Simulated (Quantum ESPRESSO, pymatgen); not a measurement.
**SnO2 (Cassiterite): a ladder of relaxations against experiment**

The experiment: a structure determination of SnO2 (Cassiterite) (doi:10.1107/S0108768197001468, 1997; from the Crystallography Open Database) gives coordinates of symmetry P4_2/mnm and, in the standard setting, a = 4.7374 Å, c = 3.1864 Å; the temperature isn't stated. The entry comes from a compilation or from a paper whose title names another subject. Of 4 other database entries left by a screen for date, conditions and known doubts (one for each paper, copies merged, outliers from papers on other subjects dropped), 4 agree within 0.3 % on the edges; their volumes differ by -0.1 to +0.6 %. The runs start from another database entry of the same phase, not among these (a = 4.7357 Å, c = 3.1873 Å). The calculations give a static lattice, without the thermal and zero-point expansion that the measured cell holds, so a cell somewhat smaller than measured can be the better one. The base settings aren't converged: a higher cutoff moves the PBE volume by -0.8 %. How near does each level of theory come, and at what cost?

Main program and level: Quantum ESPRESSO 7.5; plane-wave DFT, scalar-relativistic, without spin-orbit coupling; levels PBE, PBEsol, LDA, vdW-DF-cx, rev-vdW-DF2 and PBE-D3(BJ), program as each step says.

## Step 1: The structure

It takes space group P4_2/mnm (No. 136, tetragonal). The conventional cell has a = 4.736 Å, b = 4.736 Å, c = 3.187 Å, α = 90.00°, β = 90.00°, γ = 90.00°. Nearest to Sn lie 6 O at 2.04 to 2.06 Å. Nearest to O lie 3 Sn at 2.04 to 2.06 Å. Farther neighbours and most contacts between anions are not listed.

## Step 2: PBE, the base run (Quantum ESPRESSO, GBRV 1.5 ultrasoft)

The work starts with PBE at the base settings of this series. The cutoff is 544 eV.

Input file pw.in:

```
&control
  calculation = 'vc-relax'
  pseudo_dir = './'
  outdir = './tmp'
  disk_io = 'none'
  tstress = .true.
  tprnfor = .true.
  forc_conv_thr = 3.89e-04
  etot_conv_thr = 1.0e-4
  nstep = 60
/
&system
  ibrav = 0
  nat = 6
  ntyp = 2
  ecutwfc = 40
  ecutrho = 240
  occupations = 'smearing'
  smearing = 'fd'
  degauss = 0.00367
/
&electrons
  conv_thr = 3.0e-08
  mixing_beta = 0.4
  electron_maxstep = 120
/
&ions
/
&cell
  press_conv_thr = 0.15
/
ATOMIC_SPECIES
  Sn 118.710 sn_pbe_v1.4.uspp.F.UPF
  O 15.999 o_pbe_v1.2.uspp.F.UPF
CELL_PARAMETERS angstrom
  4.73570000 0.00000000 0.00000000
  0.00000000 4.73570000 0.00000000
  0.00000000 0.00000000 3.18732000
ATOMIC_POSITIONS crystal
  Sn 0.00000000 0.00000000 0.00000000
  Sn 0.50000000 0.50000000 0.50000000
  O 0.30530000 0.30530000 0.00000000
  O 0.19470000 0.80530000 0.50000000
  O 0.69470000 0.69470000 0.00000000
  O 0.80530000 0.19470000 0.50000000
K_POINTS automatic
  6 6 8 0 0 0
```

Run with:

```sh
> OMP_NUM_THREADS=1 mpirun -n 4 pw.x -nk 4 -in pw.in > pw.x.log
```

The program printed:

```text
Program PWSCF v.7.5 starts

     This program is part of the open-source Quantum ESPRESSO suite
     for quantum simulation of materials; please cite
         "P. Giannozzi et al., J. Phys.:Condens. Matter 21 395502 (2009);
         "P. Giannozzi et al., J. Phys.:Condens. Matter 29 465901 (2017);
         "P. Giannozzi et al., J. Chem. Phys. 152 154105 (2020);
          URL
     in publications or presentations arising from this work. More details at

     Parallel version (MPI & OpenMP), running on       4 processor cores
     Number of MPI processes:                 4
     Threads/MPI process:                     1

     MPI processes distributed on     1 nodes
     181831 MiB available memory on the printing compute node when the environment starts

     Current dimensions of program PWSCF are:
     Max number of different atomic species (ntypx) = 10
     Max number of k-points (npk) =  40000
     Max angular momentum in pseudopotentials (lmaxx) =  4
     Message from routine setup:
     using ibrav=0 with symmetry is DISCOURAGED, use correct ibrav instead

     K-points division:     npool     =       4
     Subspace diagonalization in iterative solution of the eigenvalue problem:
     a serial algorithm will be used

     G-vector sticks info
     --------------------
     sticks:   dense  smooth     PW     G-vecs:    dense   smooth      PW
     Sum        1533    1009    317                30281    16417    2865

     Using Slab Decomposition

     bravais-lattice index     =            0
     lattice parameter (alat)  =       8.9492  a.u.
     unit-cell volume          =     482.3815 (a.u.)^3
     number of atoms/cell      =            6
     number of atomic types    =            2
     number of electrons       =        52.00
     number of Kohn-Sham states=           31
     kinetic-energy cutoff     =      40.0000  Ry
     charge density cutoff     =     240.0000  Ry
     scf convergence threshold =      3.0E-08
     mixing beta               =       0.4000
     number of iterations used =            8  plain     mixing
     energy convergence thresh.=      1.0E-04
     force convergence thresh. =      3.9E-04
     press convergence thresh. =      1.5E-01
     Exchange-correlation= SLA  PW   PBE  PBE
                           (   1   4   3   4   0   0   0)
     nstep                     =           60

     celldm(1)=   8.949176  celldm(2)=   0.000000  celldm(3)=   0.000000
     celldm(4)=   0.000000  celldm(5)=   0.000000  celldm(6)=   0.000000

     crystal axes: (cart. coord. in units of alat)
               a(1) = (   1.000000   0.000000   0.000000 )
               a(2) = (   0.000000   1.000000   0.000000 )
               a(3) = (   0.000000   0.000000   0.673041 )

     reciprocal axes: (cart. coord. in units 2 pi/alat)
               b(1) = (  1.000000  0.000000  0.000000 )
               b(2) = (  0.000000  1.000000  0.000000 )
               b(3) = (  0.000000  0.000000  1.485794 )

     PseudoPot. # 1 for Sn read from file:
     ./sn_pbe_v1.4.uspp.F.UPF
     Pseudo is Ultrasoft + core correction, Zval = 14.0
     Generated by new atomic code, or converted to UPF format
     Using radial grid of  891 points,  6 beta functions with:
                l(1) =   0
                l(2) =   0
                l(3) =   1
                l(4) =   1
                l(5) =   2
                l(6) =   2
     Q(r) pseudized with  8 coefficients,  rinner =    1.350   1.350   1.350
                                                       1.350   1.350

     PseudoPot. # 2 for O  read from file:
     ./o_pbe_v1.2.uspp.F.UPF
     Pseudo is Ultrasoft + core correction, Zval =  6.0
     Generated by new atomic code, or converted to UPF format
     Using radial grid of  737 points,  5 beta functions with:
                l(1) =   0
                l(2) =   0
                l(3) =   1
                l(4) =   1
[...]
Q(r) pseudized with  8 coefficients,  rinner =    0.900   0.900   0.900
                                                       0.900   0.900

     atomic species   valence    mass     pseudopotential
     Sn               14.00   118.71000     Sn( 1.00)
     O                 6.00    15.99900     O ( 1.00)

     16 Sym. Ops., with inversion, found ( 8 have fractional translation)

   Cartesian axes

     site n.     atom                  positions (alat units)
         1        Sn     tau(   1) = (   0.0000000   0.0000000   0.0000000  )
         2        Sn     tau(   2) = (   0.5000000   0.5000000   0.3365205  )
         3        O      tau(   3) = (   0.3053000   0.3053000   0.0000000  )
         4        O      tau(   4) = (   0.1947000   0.8053000   0.3365205  )
         5        O      tau(   5) = (   0.6947000   0.6947000   0.0000000  )
         6        O      tau(   6) = (   0.8053000   0.1947000   0.3365205  )

     number of k points=    50  Fermi-Dirac smearing, width (Ry)=  0.0037
     [... k-point list left out ...]

     Dense  grid:    30281 G-vectors     FFT dimensions: (  48,  48,  30)

     Smooth grid:    16417 G-vectors     FFT dimensions: (  40,  40,  30)

     Estimated max dynamical RAM per process >      62.94 MB

     Estimated total dynamical RAM >     229.57 MB

     Check: negative core charge=   -0.000003

[...]
a(3) = (   0.000000   0.000000   0.684168 )

     reciprocal axes: (cart. coord. in units 2 pi/alat)
               b(1) = (  0.980749  0.000000  0.000000 )
               b(2) = (  0.000000  0.980749  0.000000 )
               b(3) = (  0.000000  0.000000  1.461630 )

     PseudoPot. # 1 for Sn read from file:
     ./sn_pbe_v1.4.uspp.F.UPF
     Pseudo is Ultrasoft + core correction, Zval = 14.0
     Generated by new atomic code, or converted to UPF format
     Using radial grid of  891 points,  6 beta functions with:
[...]
Q(r) pseudized with  8 coefficients,  rinner =    1.350   1.350   1.350
                                                       1.350   1.350

     PseudoPot. # 2 for O  read from file:
     ./o_pbe_v1.2.uspp.F.UPF
     Pseudo is Ultrasoft + core correction, Zval =  6.0
     Generated by new atomic code, or converted to UPF format
     Using radial grid of  737 points,  5 beta functions with:
                l(1) =   0
                l(2) =   0
                l(3) =   1
                l(4) =   1
                l(5) =   2
     Q(r) pseudized with  8 coefficients,  rinner =    0.900   0.900   0.900
                                                       0.900   0.900

     atomic species   valence    mass     pseudopotential
     Sn               14.00   118.71000     Sn( 1.00)
     O                 6.00    15.99900     O ( 1.00)

     16 Sym. Ops., with inversion, found ( 8 have fractional translation)

   Cartesian axes

     site n.     atom                  positions (alat units)
         1        Sn     tau(   1) = (   0.0000000   0.0000000   0.0000000  )
         2        Sn     tau(   2) = (   0.5098146   0.5098146   0.3420838  )
         3        O      tau(   3) = (   0.3126037   0.3126037  -0.0000000  )
         4        O      tau(   4) = (   0.1972108   0.8224183   0.3420838  )
         5        O      tau(   5) = (   0.7070254   0.7070254  -0.0000000  )
         6        O      tau(   6) = (   0.8224183   0.1972108   0.3420838  )

     number of k points=    50  Fermi-Dirac smearing, width (Ry)=  0.0037
     [... k-point list left out ...]

     Dense  grid:    32083 G-vectors     FFT dimensions: (  48,  48,  32)

     Smooth grid:    17425 G-vectors     FFT dimensions: (  40,  40,  30)

     Estimated max dynamical RAM per process >      66.84 MB

     Estimated total dynamical RAM >     243.85 MB

     Check: negative core charge=   -0.000003

     Initial potential from superposition of free atoms

     starting charge      49.9999, renormalised to      52.0000
     Starting wfcs are   34 randomized atomic wfcs

[...]
per-process dynamical memory:    44.3 Mb

     Self-consistent Calculation

[...]
c_bands:  1 eigenvalues not converged
     c_bands:  1 eigenvalues not converged
     c_bands:  1 eigenvalues not converged
[...]
total energy              =    -447.80407505 Ry
[...]
iteration #  8     ecut=    40.00 Ry     beta= 0.40
     Davidson diagonalization with overlap
     ethr =  7.94E-10,  avg # of iterations =  5.8

     total cpu time spent up to now is      186.6 secs

     total energy              =    -447.80407638 Ry
     estimated scf accuracy    <       0.00000071 Ry

     iteration #  9     ecut=    40.00 Ry     beta= 0.40
     Davidson diagonalization with overlap
     ethr =  7.94E-10,  avg # of iterations =  2.0

     total cpu time spent up to now is      189.3 secs

     total energy              =    -447.80407655 Ry
     estimated scf accuracy    <       0.00000004 Ry

     iteration # 10     ecut=    40.00 Ry     beta= 0.40
     Davidson diagonalization with overlap
     ethr =  7.80E-11,  avg # of iterations =  2.0

     total cpu time spent up to now is      191.9 secs

     total energy              =    -447.80407657 Ry
     estimated scf accuracy    <       0.00000001 Ry

     iteration # 11     ecut=    40.00 Ry     beta= 0.40
     Davidson diagonalization with overlap
     ethr =  2.09E-11,  avg # of iterations =  1.5

     total cpu time spent up to now is      194.1 secs

     total energy              =    -447.80407657 Ry
     estimated scf accuracy    <          6.1E-09 Ry

     iteration # 12     ecut=    40.00 Ry     beta= 0.40
     Davidson diagonalization with overlap
     ethr =  1.17E-11,  avg # of iterations =  2.0

     total cpu time spent up to now is      196.7 secs

     End of self-consistent calculation
     [... eigenvalues left out ...]
     the Fermi energy is     9.1100 ev

!    total energy              =    -447.80407657 Ry
     estimated scf accuracy    <          1.1E-10 Ry
     smearing contrib. (-TS)   =      -0.00000066 Ry
     internal energy E=F+TS    =    -447.80407591 Ry

     The total energy is F=E-TS. E is the sum of the following terms:
     one-electron contribution =    -139.46465798 Ry
     hartree contribution      =     109.24129502 Ry
     xc contribution           =    -115.70311739 Ry
     ewald contribution        =    -301.87759557 Ry

     convergence has been achieved in  12 iterations

     Forces acting on atoms (cartesian axes, Ry/au):

[...]
atom    2 type  1   force =     0.00000000    0.00000000    0.00000000
     atom    3 type  2   force =    -0.00000414   -0.00000414    0.00000000
     atom    4 type  2   force =     0.00000414   -0.00000414    0.00000000
     atom    5 type  2   force =     0.00000414    0.00000414   -0.00000000
     atom    6 type  2   force =    -0.00000414    0.00000414   -0.00000000

     Total force =     0.000012     Total SCF correction =     0.000004
     SCF correction compared to forces is large: reduce conv_thr to get better values

     Computing stress (Cartesian axis) and pressure

          total   stress  (Ry/bohr**3)                   (kbar)     P=        1.25
   0.00000935   0.00000000   0.00000000            1.38        0.00        0.00
   0.00000000   0.00000935   0.00000000            0.00        1.38        0.00
   0.00000000   0.00000000   0.00000673            0.00        0.00        0.99

     Message from routine punch:
     Nothing written, as per user request (disk_io='none')

     [... timings left out ...]
=------------------------------------------------------------------------------=
   JOB DONE.
=------------------------------------------------------------------------------=
```

Wall time 3.3 min (4 MPI ranks of Arm Neoverse N1, shared host); peak memory 0.4 GiB; 13 min of CPU time.

Step by step:

```tsv
step	energy less that of the first step (eV)	largest force (eV/Å)	volume (Å³)
1	0.0000	0.0159	71.48
2	-0.1296	0.1869	75.68
3	-0.1334	0.0988	75.43
4	-0.1348	0.0081	75.45
5	-0.1348	0.0030	75.51
6	-0.1348	0.0024	75.54
7	-0.1348	0.0015	75.55
8	-0.1348	0.0002	75.54
9	-0.1382	0.0002	75.54
```

```tsv
conventional cell, symmetrised	before	after	change
a (Å)	4.736	4.829	+2.0 %
b (Å)	4.736	4.829	+2.0 %
c (Å)	3.187	3.240	+1.7 %
volume (Å³/atom)	11.91	12.59	+5.7 %
```

The relaxed structure:

```
CELL_PARAMETERS angstrom
4.82866 0.00000 0.00000
0.00000 4.82866 0.00000
0.00000 0.00000 3.24001
ATOMIC_POSITIONS crystal
Sn 0.00000 0.00000 0.00000
Sn 0.50000 0.50000 0.50000
O 0.30659 0.30659 0.00000
O 0.19341 0.80659 0.50000
O 0.69341 0.69341 0.00000
O 0.80659 0.19341 0.50000
```

Quantum ESPRESSO ends a cell relaxation with one calculation on a basis chosen anew, whose energy isn't comparable with those of the walk. The program keeps the symmetry of the start, so no distortion to lower symmetry was tested.

Conventional cell: a = 4.8287 Å (+1.93 %), c = 3.2400 Å (+1.68 %); volume 12.591 Å³ an atom.

PBE: volume error +5.6 %.

## Step 3: PBEsol

PBEsol was built with lattice constants of solids in mind.

Changes to pw.in since step 2:

```diff
@@ -32,4 +32,4 @@
 ATOMIC_SPECIES
-  Sn 118.710 sn_pbe_v1.4.uspp.F.UPF
-  O 15.999 o_pbe_v1.2.uspp.F.UPF
+  Sn 118.710 sn_pbesol_v1.4.uspp.F.UPF
+  O 15.999 o_pbesol_v1.2.uspp.F.UPF
 CELL_PARAMETERS angstrom
```

The program printed:

```text
[banner, memory and clock lines left out]
Program PWSCF v.7.5 starts

          URL

     Message from routine setup:
     using ibrav=0 with symmetry is DISCOURAGED, use correct ibrav instead

     G-vector sticks info

     bravais-lattice index     =            0
     lattice parameter (alat)  =       8.9492  a.u.
     unit-cell volume          =     482.3815 (a.u.)^3
     number of atoms/cell      =            6
[...]
SCF correction compared to forces is large: reduce conv_thr to get better values

     Computing stress (Cartesian axis) and pressure

          total   stress  (Ry/bohr**3)                   (kbar)     P=        0.06
[...]
0.00000000   0.00000002   0.00000000            0.00        0.00        0.00
   0.00000000   0.00000000   0.00000108            0.00        0.00        0.16

     Message from routine punch:
     Nothing written, as per user request (disk_io='none')

     [... timings left out ...]
[key lines of the parts left out:]
!    total energy              =    -446.90199639 Ry
the Fermi energy is     9.5580 ev
convergence has been achieved in  12 iterations
```

Elapsed: 2.7 min, on 4 MPI ranks; peak memory 0.39 GiB.

Conventional cell: a = 4.7725 Å (+0.74 %), c = 3.2140 Å (+0.86 %); volume 12.201 Å³ an atom.

PBEsol: volume error +2.4 %, against +5.6 % for PBE; the edges move by 1.16 % at most.

## Step 4: LDA

LDA binds too strongly as a rule, so it should give a small cell.

Changes to pw.in since step 3:

```diff
@@ -32,4 +32,4 @@
 ATOMIC_SPECIES
-  Sn 118.710 sn_pbesol_v1.4.uspp.F.UPF
-  O 15.999 o_pbesol_v1.2.uspp.F.UPF
+  Sn 118.710 sn_lda_v1.4.uspp.F.UPF
+  O 15.999 o_lda_v1.2.uspp.F.UPF
 CELL_PARAMETERS angstrom
```

The program printed:

```text
[banner, memory and clock lines left out]
Program PWSCF v.7.5 starts

          URL

     Message from routine setup:
     using ibrav=0 with symmetry is DISCOURAGED, use correct ibrav instead

     G-vector sticks info

     bravais-lattice index     =            0
     lattice parameter (alat)  =       8.9492  a.u.
     unit-cell volume          =     482.3815 (a.u.)^3
     number of atoms/cell      =            6
[...]
SCF correction compared to forces is large: reduce conv_thr to get better values

     Computing stress (Cartesian axis) and pressure

          total   stress  (Ry/bohr**3)                   (kbar)     P=        0.08
[...]
0.00000000   0.00000073   0.00000000            0.00        0.11        0.00
   0.00000000   0.00000000   0.00000019            0.00        0.00        0.03

     Message from routine punch:
     Nothing written, as per user request (disk_io='none')

     [... timings left out ...]
[key lines of the parts left out:]
!    total energy              =    -447.10692978 Ry
the Fermi energy is     9.7963 ev
convergence has been achieved in  12 iterations
```

Run time: 2.6 min. Hardware: 4 MPI ranks; peak memory 0.39 GiB.

Conventional cell: a = 4.7283 Å (-0.19 %), c = 3.1947 Å (+0.26 %); volume 11.904 Å³ an atom.

LDA: volume error -0.1 %, against +5.6 % for PBE; the edges move by 2.08 % at most.

## Step 5: vdW-DF-cx

vdW-DF-cx is a nonlocal functional that holds dispersion in the density itself; it runs on the PBE potentials.

Changes to pw.in since step 4:

```diff
@@ -20,2 +20,3 @@
   degauss = 0.00367
+  input_dft = 'vdw-df-cx'
 /
@@ -32,4 +33,4 @@
 ATOMIC_SPECIES
-  Sn 118.710 sn_lda_v1.4.uspp.F.UPF
-  O 15.999 o_lda_v1.2.uspp.F.UPF
+  Sn 118.710 sn_pbe_v1.4.uspp.F.UPF
+  O 15.999 o_pbe_v1.2.uspp.F.UPF
 CELL_PARAMETERS angstrom
```

The program printed:

```text
[banner, memory and clock lines left out]
Program PWSCF v.7.5 starts

          URL

     IMPORTANT: XC functional enforced from input :
     Exchange-correlation= VDW-DF-CX
                           (   1   4  27   0   1   0   0)
     Any further DFT definition will be discarded
     Please, verify this is what you really want

     Message from routine setup:
     using ibrav=0 with symmetry is DISCOURAGED, use correct ibrav instead

[...]
0.00000000   0.00000000   0.00000172            0.00        0.00        0.25

     Message from routine punch:
     Nothing written, as per user request (disk_io='none')

     [... timings left out ...]
Note: The following floating-point exceptions are signalling: IEEE_UNDERFLOW_FLAG
Note: The following floating-point exceptions are signalling: IEEE_UNDERFLOW_FLAG
Note: The following floating-point exceptions are signalling: IEEE_UNDERFLOW_FLAG
Note: The following floating-point exceptions are signalling: IEEE_UNDERFLOW_FLAG
[key lines of the parts left out:]
!    total energy              =    -447.36082176 Ry
the Fermi energy is     9.4361 ev
convergence has been achieved in  12 iterations
```

Wall time 3.9 min (4 MPI ranks); peak memory 0.52 GiB.

Conventional cell: a = 4.7792 Å (+0.88 %), c = 3.2250 Å (+1.21 %); volume 12.277 Å³ an atom.

vdW-DF-cx: volume error +3.0 %, against +5.6 % for PBE; the edges move by 1.02 % at most.

(Continued in part 2 of 2.)

[Logs are printed without paths, hosts, clocks, repeated set-up lines and the standing remarks that a program may print on its own settings, such as how far it seeks lower states.]

[Hosts, paths, dates, database ids (printed as entryN), source tags and the programs' standing remarks are cut or masked in the printed files.]

[Quantum ESPRESSO's closing line is left out.]
